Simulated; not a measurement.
# Charge state +1 of H_i (bond centre, by P) in BP (F-43m)

Aim: the structure, spin and electronic states of H_i (bond centre, by P) in BP (F-43m) with charge +1. The model is a cell of 54 host atoms with 1 H put in.

Calculated with an electronic-structure code; plane-wave PAW DFT, r2SCAN and HSE06; relaxation and single points of a defect supercell at fixed charge in a uniform background.

Most raw output is cut from this account.

In doubt: a hybrid run on one k-point (step 3), which bears on gaps, levels and energies.

## (1) Set-up

The cell holds 55 atoms: 27 B, 27 P and 1 H. Cell: a = 9.623 Å, b = 9.623 Å, c = 9.623 Å, α = 60.0°, β = 60.0°, γ = 60.0°. It derives from BP (space group F-43m). Nearest the centre at fractional (0.292, 0.625, 0.625): H55 at 0.00 Å, B35 at 0.98 Å, P10 at 0.98 Å, P28 at 2.47 Å, P16 at 2.47 Å, P12 at 2.47 Å, B29 at 2.47 Å, B33 at 2.47 Å. The cell carries charge +1.

Coordinates:

```xyz
55
Lattice="0.0000 6.8046 6.8046 6.8046 0.0000 6.8046 6.8046 6.8046 0.0000" Properties=species:S:1:pos:R:3 pbc="T T T"
B     0.0000    0.0000    0.0000
P     3.4023    3.4023    3.4023
B     2.2682    2.2682    0.0000
P     5.6705    5.6705    3.4023
B     4.5364    4.5364    0.0000
P     7.9386    7.9386    3.4023
B     2.2682    0.0000    2.2682
P     5.6705    3.4023    5.6705
B     4.5364    2.2682    2.2682
P     7.9386    5.6705    5.6705
B     6.8046    4.5364    2.2682
P    10.2068    7.9386    5.6705
B     4.5364    0.0000    4.5364
P     7.9386    3.4023    7.9386
B     6.8046    2.2682    4.5364
P    10.2068    5.6705    7.9386
B     9.0727    4.5364    4.5364
P    12.4750    7.9386    7.9386
B     0.0000    2.2682    2.2682
P     3.4023    5.6705    5.6705
B     2.2682    4.5364    2.2682
P     5.6705    7.9386    5.6705
B     4.5364    6.8046    2.2682
P     7.9386   10.2068    5.6705
B     2.2682    2.2682    4.5364
P     5.6705    5.6705    7.9386
B     4.5364    4.5364    4.5364
P     7.9386    7.9386    7.9386
B     6.8046    6.8046    4.5364
P    10.2068   10.2068    7.9386
B     4.5364    2.2682    6.8046
P     7.9386    5.6705   10.2068
B     6.8046    4.5364    6.8046
P    10.2068    7.9386   10.2068
B     9.0727    6.8046    6.8046
P    12.4750   10.2068   10.2068
B     0.0000    4.5364    4.5364
P     3.4023    7.9386    7.9386
B     2.2682    6.8046    4.5364
P     5.6705   10.2068    7.9386
B     4.5364    9.0727    4.5364
P     7.9386   12.4750    7.9386
B     2.2682    4.5364    6.8046
P     5.6705    7.9386   10.2068
B     4.5364    6.8046    6.8046
P     7.9386   10.2068   10.2068
B     6.8046    9.0727    6.8046
P    10.2068   12.4750   10.2068
B     4.5364    4.5364    9.0727
P     7.9386    7.9386   12.4750
B     6.8046    6.8046    9.0727
P    10.2068   10.2068   12.4750
B     9.0727    9.0727    9.0727
P    12.4750   12.4750   12.4750
H     8.5057    6.2375    6.2375
```

Known beforehand: the electronic dielectric constant, 9.31, and the static one, 9.42, computed on the host (DFPT, PBEsol, on the r2SCAN cell), and a cell off the functional's own equilibrium shifts the ionic part.

The cell's shortest repeat is 9.6 Å.

## (2) Relaxing the atoms, r2SCAN

Each atom starts 0.05 Å or so off its site in a random direction: a symmetric start keeps its symmetry, and would miss off-centre moves and Jahn–Teller distortions. Forces are taken on a 2×2×2 shifted mesh. The cell holds 1 electron fewer than the neutral one, with a uniform background that keeps it neutral on the whole.

File qp1.relax/input.yaml:

```yaml
crystal:
  lattice:
    - [0.0, 2.26818541, 2.26818541]
    - [2.26818541, 0.0, 2.26818541]
    - [2.26818541, 2.26818541, 0.0]
  atoms:
    - { symbol: B, position: [0.0, 0.0, 0.0] }
    - { symbol: P, position: [0.75, 0.75, 0.75] }
  supercell: [3, 3, 3]
  defects: [{ interstitial: { symbol: H, position: [0.291667, 0.625, 0.625] } }]
total_charge: 1
basis:
  ecutwfc: 500
  xc_grid: 2
hamiltonian:
  xc: r2scan
  pseudopotentials: { kind: paw, paw: { folder: soft_1 } }
kpoints:
  mp_grid: { grid: [2, 2, 2], shift: [0.5, 0.5, 0.5] }
scf:
  occupations: { method: fixed }
  max_iter: 80
output:
  forces: true
  charged_corrections:
    epsilon: 9.31
    static_epsilon: 9.42
    defect_position: [0.291667, 0.625, 0.625]
relax:
  f_tol: 0.02
  max_steps: 60
  random_displacement: { amplitude: 0.05, seed: 5829 }
checkpoint:
  write: "../qp1.relax.run"
  compress: false
  write_wavefunctions: true
  write_every: 100000
```

Run with:

```sh
$ dft run input.yaml --threads 4 --pin off --max-ram 14131MiB --backend cpu --events-out ev --progress --plain --runs-dir out
```

Wall time 4.8 min (4 threads of Arm Neoverse V1, shared host); peak memory 3 GiB.

The steps of the relaxation:

| step | energy less that of the first step (eV) | largest force component (eV/Å) |
| --- | --- | --- |
| 1 | 0.0000 | 19.0074 |
| 2 | -5.1670 | 7.2682 |
| 3 | -6.9500 | 2.7928 |
| 4 | -7.2944 | 0.5050 |
| 5 | -7.3642 | 0.1638 |
| 6 | -7.3781 | 0.1324 |
| 7 | -7.3822 | 0.0794 |
| 8 | -7.3831 | 0.0199 |
| 9 | -7.3831 | 0.0197 |
| 10 | -7.3834 | 0.0148 |
| 11 | -7.3836 | 0.0274 |
| 12 | -7.3837 | 0.0266 |
| 13 | -7.3838 | 0.0156 |
| 14 | -7.3838 | 0.0156 |

The atoms that moved most (Å, from the sites as typed, ahead of the random displacement, the mean shift of all atoms taken out):

| atom | dx | dy | dz | length |
| --- | --- | --- | --- | --- |
| H55 | -0.371 | 0.262 | 0.282 | 0.535 |
| P10 | -0.161 | -0.177 | -0.177 | 0.298 |
| B35 | 0.174 | 0.158 | 0.158 | 0.283 |
| P28 | 0.018 | 0.067 | 0.066 | 0.096 |
| B33 | -0.037 | -0.055 | -0.011 | 0.067 |
| B29 | -0.036 | -0.010 | -0.054 | 0.065 |
| B53 | 0.036 | 0.037 | 0.037 | 0.064 |
| B17 | 0.044 | -0.014 | -0.014 | 0.048 |

The largest force component ends at 0.0156 eV/Å, within the tolerance of 0.02 eV/Å. The energy fell by 7.38 eV, counted from the randomly displaced start.

Neighbours of H55 at the end:

| atom | distance (Å) |
| --- | --- |
| B35 | 1.284 |
| P10 | 1.481 |
| P28 | 2.123 |
| B33 | 2.453 |
| B29 | 2.470 |
| P16 | 2.686 |
| P12 | 2.703 |
| B51 | 2.881 |
| B47 | 2.898 |

## (3) Relaxation, HSE06

A change of functional changes the forces, most of all where a carrier localises, so the structure is relaxed again under HSE06.

The sampling is now one point at (¼, ¼, ¼).

File qp1.hrelax/input.yaml:

```yaml
crystal:
  checkpoint: "../qp1.relax.run"
  host: checkpoint
total_charge: 1
basis:
  ecutwfc: 420
  xc_grid: 2
hamiltonian:
  xc: hse06
  pseudopotentials: { kind: paw, paw: { folder: soft_1 } }
kpoints:
  mp_grid: { grid: [1, 1, 1], shift: [0.25, 0.25, 0.25] }
scf:
  occupations: { method: fixed }
  max_iter: 80
output:
  forces: true
  charged_corrections:
    epsilon: 9.31
    static_epsilon: 9.42
    defect_position: [0.291667, 0.625, 0.625]
relax:
  f_tol: 0.03
  max_steps: 40
  escape_saddle: false
checkpoint:
  write: "../qp1.hrelax.run"
  compress: false
  write_wavefunctions: true
  write_every: 100000
```

Run time: 3.1 min. Hardware: 4 threads; peak memory 1.3 GiB.

Relaxation path:

| step | energy less that of the first step (eV) | largest force component (eV/Å) |
| --- | --- | --- |
| 1 | 0.0000 | 0.1414 |
| 2 | -0.0128 | 0.0759 |
| 3 | -0.0165 | 0.0139 |

The largest force component ends at 0.0139 eV/Å, within the tolerance of 0.03 eV/Å. The energy fell by 0.02 eV.

Neighbours of H55 at the end:

| atom | distance (Å) |
| --- | --- |
| B35 | 1.290 |
| P10 | 1.490 |
| P28 | 2.120 |
| B33 | 2.450 |
| B29 | 2.467 |
| P16 | 2.687 |
| P12 | 2.703 |
| B51 | 2.877 |
| B47 | 2.893 |

## (4) Levels and charges at this geometry

Defect states can disperse in a cell of this size, so the energy is taken again at a 2×2×2 shifted mesh, on the relaxed structure. This run also reports how far each state near the gap is spread.

The sampling is now a 2×2×2 shifted mesh.

File qp1.hyb/input.yaml:

```yaml
crystal:
  checkpoint: "../qp1.hrelax.run"
  host: checkpoint
total_charge: 1
basis:
  ecutwfc: 420
  xc_grid: 2
hamiltonian:
  xc: hse06
  pseudopotentials: { kind: paw, paw: { folder: soft_1 } }
kpoints:
  mp_grid: { grid: [2, 2, 2], shift: [0.5, 0.5, 0.5] }
scf:
  occupations: { method: fixed }
  max_iter: 80
output:
  forces: true
  charged_corrections:
    epsilon: 9.31
    static_epsilon: 9.42
    defect_position: [0.291667, 0.625, 0.625]
  eigenvalues: true
  eigenstates: { localisation: true }
  populations: true
checkpoint:
  read: "../qp1.hrelax.run"
  write: "../qp1.hyb.run"
  compress: false
  write_wavefunctions: false
  write_every: 100000
```

Elapsed: 6.3 min, on 4 threads; peak memory 7.4 GiB.

Under HSE06 at a 2×2×2 shifted mesh the largest force component on this structure is 0.20 eV/Å, so it isn't at rest in these settings.

From eigenstates.tsv, first k-point; energies on the run's zero. The participation number counts the atoms that a state is spread over, of 55; bands count from 0.

| spin | band | energy (eV) | occupation | participation | largest share on | share |
| --- | --- | --- | --- | --- | --- | --- |
| both | 102 | 7.257 | 2.00 | 46.6 | B51 | 0.03 |
| both | 103 | 7.609 | 2.00 | 53.0 | B7 | 0.03 |
| both | 104 | 7.610 | 2.00 | 52.9 | B45 | 0.03 |
| both | 105 | 7.894 | 2.00 | 52.5 | B9 | 0.03 |
| both | 106 | 8.567 | 2.00 | 52.7 | B1 | 0.02 |
| both | 107 | 8.572 | 2.00 | 52.7 | B27 | 0.02 |
| both | 108 | 10.592 | 0.00 | 15.1 | P10 | 0.20 |
| both | 109 | 11.227 | 0.00 | 53.9 | P10 | 0.03 |
| both | 110 | 11.257 | 0.00 | 53.8 | P10 | 0.02 |
| both | 111 | 11.301 | 0.00 | 43.7 | B35 | 0.07 |
| both | 112 | 11.602 | 0.00 | 52.0 | B17 | 0.03 |

Under HSE06 at the first k-point of a 2×2×2 shifted mesh, the highest filled state is spread over 53 of 55 atoms, and the lowest empty one, 2.02 eV above it, is spread over 15 of 55 atoms.

Löwdin populations of the atoms near the centre, and their excess over far atoms of the same element, which can also hold differences between inequivalent host sites (the log counts sites from 0):

| atom | distance from the centre (Å) | electrons | excess |
| --- | --- | --- | --- |
| H55 | 0.54 | 0.918 | - |
| B35 | 1.26 | 3.466 | -0.159 |
| P10 | 1.29 | 4.147 | -0.139 |
| B17 | 2.50 | 3.640 | 0.014 |
| P12 | 2.50 | 4.284 | -0.002 |
| P16 | 2.51 | 4.284 | -0.002 |
| B29 | 2.53 | 3.641 | 0.016 |
| B33 | 2.54 | 3.641 | 0.015 |

From the caveats of place-levels on the HSE06 run of this state at a 2×2×2 shifted mesh, each cut to its opening words:

- charge +1: how wide its charge is, is not read beside other atoms or cores, and a band state would take no correction

## (5) What came out

| Property | Result |
| --- | --- |
| charge | +1 |
| total moment | none, the run has no spin polarisation |
| energy gained in the first finished relaxation of this state as set up | 7.38 eV, from the start as set up |
| largest displacement from the places given at the start (HSE06) | 0.55 Å, counted against the far atoms |
| neighbours of H55 (HSE06) | B 1.29, P 1.49, P 2.12, B 2.45, B 2.47, P 2.69, P 2.70 Å |
| correction by place-levels, image charge and alignment (HSE06) | 0.29 eV |
| highest filled state at the first k-point | spread over 53 of 55 atoms |
| lowest empty state at the first k-point | 2.02 eV above it, spread over 15 of 55 atoms |

At charge +1 the cell relaxes by 7.38 eV from its start (a figure that depends in part on that start) in its first finished relaxation; after the last one (HSE06) atoms stand up to 0.55 Å from the places given at the start; at the first k-point the highest filled state is spread over 53 of 55 atoms and the lowest empty one lies 2.02 eV above it. place-levels (HSE06) holds charge +1 at 0 μB, and puts (+1/0) at 1.03 eV above the valence top, with a gap of 1.87 eV. The energy fell by 7.384 eV from the randomly displaced start; against the sites as typed, H55 ends farthest off, by 0.53 Å, once the mean shift is taken out. Under HSE06, from the first step to the last the energy fell by 0.016 eV, and the largest move was 0.009 Å (B53). Keep in mind: force components of up to 0.20 eV/Å remain in a run at the final settings.

[Logs are printed without paths, hosts, clocks, repeated set-up lines and the standing remarks that a program may print on its own settings, such as how far it seeks lower states.]

[Hosts, paths, dates, database ids (printed as entryN), source tags and the programs' standing remarks are cut or masked in the printed files.]

[A defect's name tells the site on which it was built; relaxed atoms can leave that site.]

[For some hosts the program warned that the k-mesh of the response run may be too coarse for force constants and the static dielectric constant; such warnings are not shown here.]
